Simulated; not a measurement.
# ZnO (P6_3mc): Sb_O, q = −1, part 2 of 2

Aim: the structure, spin and electronic states of Sb_O in ZnO (P6_3mc) with charge −1. The model is a cell of 72 host atoms with 1 O taken out and 1 Sb put in.

Plane-wave PAW DFT, r2SCAN; relaxation and single points of a defect supercell at fixed charge in a uniform background.

So far: Starting point; Relaxing the atoms, r2SCAN.

### Step 3. Single point

Level of this step: plane-wave PAW DFT, r2SCAN; single point of a charged defect supercell on the structure relaxed with r2SCAN; PAW set soft_1.

Defect states can disperse in a cell of this size, so the energy is taken again at a 2×2×2 shifted mesh, on the relaxed structure. This run also reports how far each state near the gap is spread.

The sampling is now a 2×2×2 shifted mesh.

Contents of qm1.point/input.yaml:

```yaml
crystal:
  checkpoint: "../qm1.relax.run"
  host: checkpoint
total_charge: -1
basis:
  ecutwfc: 500
  xc_grid: 2
hamiltonian:
  xc: r2scan
  pseudopotentials: { kind: paw, paw: { folder: soft_1 } }
kpoints:
  mp_grid: { grid: [2, 2, 2], shift: [0.5, 0.5, 0.5] }
scf:
  occupations: { method: fermi_dirac, width: 0.01 }
  max_iter: 100
output:
  forces: true
  eigenvalues: true
  charged_corrections:
    epsilon: [5.3, 5.3, 5.34]
    static_epsilon: [10.07, 10.07, 10.93]
    defect_position: [0.555556, 0.444444, 0.439946]
  eigenstates: { localisation: true }
  populations: true
  band_densities: [{ bands: [v1, v1] }, { bands: [c1, c1] }]
  write_density: true
  write_potential: true
  volumetric_format: npy
checkpoint:
  read: "../qm1.relax.run"
  write: "../qm1.point.run"
  compress: false
  write_wavefunctions: false
  write_every: 100000
```

Command:

```sh
dft run input.yaml --threads 4 --pin off --max-ram 15073MiB --backend cpu --events-out ev --progress --plain --runs-dir out
```

Numbers of over 12 decimals in the logs are rounded to 6 here.

The program printed:

```text
[...]
crystal.checkpoint: the structure is that of <dir>, a `relax` run, at its step 8: its result, under r2scan at a charge of -1 e; 72 atoms read, 0 with a starting moment; crystal.structure_sha256 for this input is
[...]
Crystal: 72 atoms, lattice volume = 850.248 Å³
Basis set: ecut = 500 eV, 21561 PW (Γ), exchange–correlation on 144×144×160 points (8 copies of the dense FFT grid, shifted against one another)
Bands: 401, of which v1, the nominal top of the filled ones, is band 329 counted from 1 (328 counted from 0)
Symmetry: 1 space group operations
[...]
k-points: 4 of 8 (time reversal used)
[...]
SCF iter   8: F=-146134.822630 eV  HF=-146134.822630 eV  |F-HF|=9.08e-9  |Δ(HF+E_count)|=   2.73e-8  Δρ=1.34e-6  dr2=1.98e-8  dr2_τ=5.71e-10  ethr=1.52e-11  ⟨swp⟩=9.8  Hψ=11233  notcnv=0
SCF 1 converged in 8 iterations: F = -146134.822630 eV  dr2 = 1.98e-8
[...]
SCF converged after 8 iterations
Free energy (F): -146134.822630 eV
[...]
Internal energy: -146134.822630 eV  (E = F + TS)
E sigma→0 (E₀):  -146134.822630 eV
Fermi energy:    9.103007 eV
[...]
--- Forces (eV/Å), atoms counted from 1 ---
  atom   1  Zn    -0.00515896     0.00607596    -0.00364691
  atom   2  Zn     0.00698540    -0.00531697    -0.00211280
  atom   3  O     -0.03411562    -0.06144427     0.00532729
  [... 23 atoms left out ...]
  atom  27  O     -0.00664190     0.01660227    -0.00693659
  [... 2 atoms left out ...]
  atom  30  Zn    -0.01461835    -0.01825543    -0.00637860
  [... 2 atoms left out ...]
  atom  33  Zn    -0.01427415    -0.00759169    -0.01432413
  [... 1 atom left out ...]
  atom  35  Sb     0.04569002    -0.01333179    -0.00989718
  [... 1 atom left out ...]
  atom  37  Zn     0.00684461     0.00401812     0.03160141
  atom  38  Zn    -0.03331778     0.02314627     0.03595291
  [... 20 atoms left out ...]
  atom  59  O     -0.02095657    -0.00875749    -0.01565097
  [... 2 atoms left out ...]
  atom  62  Zn    -0.01498046     0.01635716    -0.00630151
  [... 4 atoms left out ...]
  atom  67  O      0.03873554     0.06590203     0.00385966
  [... 5 atoms left out ...]
  max |Σ_I F_I| component: 3.38e-3 eV/Å
[...]
F Makov-Payne    = n/a  (the rows are of the electrons' constant alone; dft place-levels tells what screens the charge)
[...]
--- Band table (eV) ---
[...]
[... further k-points left out ...]
--- Löwdin populations: 72 sites ---
  site symbol       q [e]
     0     Zn     10.5242
     1     Zn     10.5198
     2      O      7.3216
  [... 23 atoms left out ...]
    26      O      7.3201
  [... 2 atoms left out ...]
    29     Zn     10.6192
  [... 2 atoms left out ...]
    32     Zn     10.5941
  [... 1 atom left out ...]
    34     Sb     16.5028
  [... 1 atom left out ...]
    36     Zn     10.5366
    37     Zn     10.6197
  [... 20 atoms left out ...]
    58      O      7.3200
  [... 2 atoms left out ...]
    61     Zn     10.6189
  [... 4 atoms left out ...]
    66      O      7.3214
  [... 5 atoms left out ...]
  spilling = 0.009238 (of n_electrons = 658.000000)
--- Band densities, each state counted as filled ---
  window                                       electrons  max residual (eV)  cut levels
  bands: [v1, v1]                               2.000000             3.0e-9           0
  bands: [c1, c1]                               2.000000             1.2e-4           0
```

It took 3.8 min on 4 threads of Arm Neoverse V1, shared host; peak memory 7.5 GiB; 15 min of CPU time.

Under r2SCAN at a 2×2×2 shifted mesh the largest force component on this structure is 0.07 eV/Å.

From eigenstates.tsv, first k-point; energies on the run's zero. The participation number counts the atoms that a state is spread over, of 72; bands count from 0.

```
spin  band  energy (eV)  occupation  participation  largest share on  share
both   323        6.864        2.00           51.2               O44   0.05
both   324        6.970        2.00           55.6               O20   0.03
both   325        7.028        2.00           54.3               O52   0.04
both   326        8.311        2.00            7.9              Sb35   0.30
both   327        8.372        2.00            7.3              Sb35   0.32
both   328        8.551        2.00            6.9              Sb35   0.32
both   329       10.074        0.00           68.1              Sb35   0.03
both   330       10.869        0.00           58.7               O48   0.03
both   331       10.983        0.00           55.6               O39   0.03
both   332       11.208        0.00           67.5               O19   0.02
both   333       11.735        0.00           58.7               O52   0.03
```

Under r2SCAN at the first k-point of a 2×2×2 shifted mesh, the highest filled state is spread over 7 of 72 atoms, and the lowest empty one, 1.52 eV above it, is spread over 68 of 72 atoms.

Löwdin populations of the atoms near the centre, and their excess over far atoms of the same element, which can also hold differences between inequivalent host sites (the log counts sites from 0):

```
atom  distance from the centre (Å)  electrons  excess
Sb35                          0.17     16.503       -
Zn30                          2.33     10.619   0.099
Zn62                          2.34     10.619   0.099
Zn38                          2.35     10.620   0.099
Zn33                          2.61     10.594   0.074
Zn37                          3.07     10.537   0.016
  O3                          3.32      7.322  -0.003
 O67                          3.33      7.321  -0.003
```

Smooth density of the highest filled band in the ac plane at fractional y = 0.444, through the centre, with atoms of Zn and O and Sb within 0.45 Å of it.

Values in units of 1e-2 Å⁻³, 13 rows by 16 columns, each cell a mean:
```
0.0 0.0 0.0 0.2 0.1 0.0 0.0 0.0 0.1 0.1 0.0 0.0 0.0 0.1 0.2 0.0
0.0 0.0 0.0 0.1 0.0 0.0 0.0 0.0 0.0 0.0 0.0 0.0 0.0 0.0 0.1 0.0
0.0 0.0 0.0 0.1 0.0 0.0 0.0 0.0 0.0 0.0 0.0 0.0 0.0 0.0 0.1 0.0
0.0 0.0 0.0 0.1 0.0 0.0 0.0 0.0 0.1 0.1 0.0 0.0 0.0 0.0 0.1 0.0
0.0 0.0 0.0 0.0 0.0 0.0 0.1 0.1 0.0 0.0 0.1 0.1 0.0 0.0 0.0 0.0
0.1 0.1 0.1 0.0 0.0 0.4 1.0 1.2 0.4 0.3 1.1 1.1 0.5 0.1 0.0 0.1
0.4 0.4 1.5 2.6 2.5 0.6 3.1 5.1 1.6 1.3 4.8 3.4 0.7 1.9 2.8 1.6
0.5 0.5 3.1 6.2 5.1 0.5 3.6 6.3 5.3 5.5 6.1 4.0 0.6 3.9 6.6 3.5
0.1 0.1 0.2 0.1 0.1 0.3 1.5 2.7 0.8 0.6 2.8 1.6 0.4 0.1 0.1 0.2
0.0 0.0 0.0 0.1 0.1 0.1 0.2 0.3 0.2 0.2 0.3 0.2 0.1 0.0 0.1 0.0
0.0 0.0 0.0 0.0 0.0 0.0 0.0 0.0 1.2 1.6 0.0 0.0 0.0 0.0 0.0 0.0
0.0 0.0 0.0 0.0 0.0 0.0 0.0 0.0 0.1 0.1 0.0 0.0 0.0 0.0 0.0 0.0
0.0 0.0 0.0 0.0 0.0 0.0 0.0 0.0 0.0 0.0 0.0 0.0 0.0 0.0 0.0 0.0
```
Columns run along a (9.7 Å), rows up along c (10.4 Å). Atoms in or near the plane, at fractional coordinates: Zn at (0.23, 0.25), O at (0.21, 0.44), Zn at (0.21, 0.75), O at (0.21, 0.94), Zn at (0.56, 0.19), Sb at (0.56, 0.42), Zn at (0.56, 0.73), O at (0.56, 0.93), Zn at (0.89, 0.25), O at (0.90, 0.44), Zn at (0.89, 0.75), O at (0.89, 0.94).

Smooth density of the lowest empty band in the ac plane at fractional y = 0.444, through the centre, with atoms of Zn and O and Sb within 0.45 Å of it.

Ten steps, logarithmic in the rise over the least value, from '_' (0.01 × 1e-2 Å⁻³) to '@' (3.65 × 1e-2 Å⁻³), each cell a mean:
```
::==--::++%%%%++::--====::==##%%**::--====::--##%%##--
::----::**@@@@##::--====::++@@@@##----====::==%%@@%%==
::----::--****==::--====::--**##++::--====--::++##++::
======--::::..::--======----::--::----====----::..::--
==========::::--==----================----====--::--==
==--====--++++------::--======++--====--::----==**====
--::------====----::::--==--++**--==--::::::----====--
::::::--========--::::::--==----==--::::::::========--
::::::--==++++==--::::::::----==--::::::::--==++++====
--------==========--::::::::----::::::::::--========--
--------::::::------------==========----::------::::::
::--::..::====::..::--==++**********++--::....--==--..
......--##@@%%**::..--++****++++******==::__--##%%%%++
..____--##@@@@##::__--++********++****==::__==%%@@@@**
____....==++++==..__::++****++++++**++==..__::==++++--
::::::::::::::::::::::--++********++==--::::::::::::::
--::----==----------::::--++++++++==--::::------------
--::::----==**==----::..::----------::::::----++++----
::..::::----==----::::..::--==++--::::..::----====----
::....::--====--::::..::----**##==--::....::----==----
::::::----====--::....::--====++====--::..::----==----
----------------::::::--==++++++++==----::::::--------
========--::::::----====================----::::::::--
======--::----::::======--::::--::--======--::::--::::
```
Columns run along a (9.7 Å), rows up along c (10.4 Å). Atoms in or near the plane, at fractional coordinates: Zn at (0.23, 0.25), O at (0.21, 0.44), Zn at (0.21, 0.75), O at (0.21, 0.94), Zn at (0.56, 0.19), Sb at (0.56, 0.42), Zn at (0.56, 0.73), O at (0.56, 0.93), Zn at (0.89, 0.25), O at (0.90, 0.44), Zn at (0.89, 0.75), O at (0.89, 0.94).

Valence density in the ac plane at fractional y = 0.444, through the centre, with atoms of Zn and O and Sb within 0.45 Å of it. It is the smooth field of the valence electrons, not physical close to the nuclei.

Values in e/Å³, 13 rows by 16 columns, each cell a mean:
```
 0  0  1  6  2  0  0  1  4  4  1  0  0  2  6  2
 0  0  1  2  1  0  0  0  2  2  0  0  0  1  2  1
 0  0  1  8  2  0  0  0  2  2  0  0  0  1  8  1
 0  0  1 14  3  0  0  0 11 13  1  0  0  2 14  2
 0  0  0  0  0  0  0  0  0  1  0  0  0  0  0  0
 0  0  0  0  0  0  0  0  0  0  0  0  0  0  0  0
 0  0  1  3  1  0  0  1  2  3  1  0  0  1  3  1
 0  0  1  5  2  0  0  1  8  9  1  0  0  1  5  2
 0  0  0  1  1  0  0  0  1  1  0  0  0  1  1  0
 0  0  1 16  8  0  0  0  1  2  0  0  0  5 19  1
 0  0  0  2  1  0  0  0 11 14  1  0  0  1  2  0
 0  0  0  0  0  0  0  0  1  1  0  0  0  0  0  0
 0  0  0  1  0  0  0  0  0  0  0  0  0  0  1  0
```
Columns run along a (9.7 Å), rows up along c (10.4 Å). Atoms in or near the plane, at fractional coordinates: Zn at (0.23, 0.25), O at (0.21, 0.44), Zn at (0.21, 0.75), O at (0.21, 0.94), Zn at (0.56, 0.19), Sb at (0.56, 0.42), Zn at (0.56, 0.73), O at (0.56, 0.93), Zn at (0.89, 0.25), O at (0.90, 0.44), Zn at (0.89, 0.75), O at (0.89, 0.94).

From the caveats of place-levels on the r2SCAN run of this state at a 2×2×2 shifted mesh, each cut to its opening words:

- charge −1: it parts from the run at its places by a charge that spreads by about 1.5 Å along one vector (1.5 Å or more is wide), by its potential at epsilon [5.3, 5.3, [...]
- charge −1: a band-filling correction moves a carrier to the host's band edge, which changes its energy by -0.285 eV
- charge −1: its displacements don't fall off away from the defect: farther atoms stand 0.062 Å off the host's places

### Step 4. Outcome

| Item | Value |
| --- | --- |
| charge | −1 |
| total moment | none, the run has no spin polarisation |
| energy gained in the first finished relaxation of this state as set up | 9.79 eV, from the randomly displaced start |
| largest displacement from the ideal sites | 0.63 Å |
| neighbours of Sb35 | Zn 2.41, Zn 2.41, Zn 2.41, Zn 2.44, Zn 3.24, O 3.32, O 3.33, O 3.33, O 3.34, O 3.34, O 3.34, O 3.35, O 3.35, O 3.35 Å |
| move of Sb35 off its site | 0.17 Å |
| highest filled state at the first k-point | spread over 7 of 72 atoms |
| lowest empty state at the first k-point | 1.52 eV above it, spread over 68 of 72 atoms |

What this shows: At charge −1 the cell relaxes by 9.79 eV from its start (a figure that depends in part on that start) in its first finished relaxation; after the last one (r2SCAN) atoms stand up to 0.63 Å from the ideal sites; at the first k-point the highest filled state is spread over 7 of 72 atoms and the lowest empty one lies 1.52 eV above it. place-levels (r2SCAN) holds charge −1 at 0 μB, and puts (0/−1) at 1.26 eV (with band filling) above the valence top, with a gap of 1.23 eV. The energy fell by 9.791 eV from the randomly displaced start; against the sites as typed, Zn33 ends farthest off, by 0.63 Å, once the mean shift is taken out. Against a neutral run at the same places, place-levels reads the difference in charge as wide (1.49 Å where it is widest against the cell, wide from 1.46 Å); the carrier so read can be that of either run. Under r2SCAN at a 2×2×2 shifted mesh, the place-levels run that reads this state adds a band-filling term of -0.28 eV, which it does where it finds carriers beyond a band edge of the host. What this leaves open: r2SCAN makes the gap too small and tends to spread out bound carriers; spin–orbit coupling, which can matter with heavy atoms, is left out.

[Logs are printed without paths, hosts, clocks, repeated set-up lines and the standing remarks that a program may print on its own settings, such as how far it seeks lower states.]

[Hosts, paths, dates, database ids (printed as entryN), source tags and the programs' standing remarks are cut or masked in the printed files.]

[A defect's name tells the site on which it was built; relaxed atoms can leave that site.]

[For some hosts the program warned that the k-mesh of the response run may be too coarse for force constants and the static dielectric constant; such warnings are not shown here.]
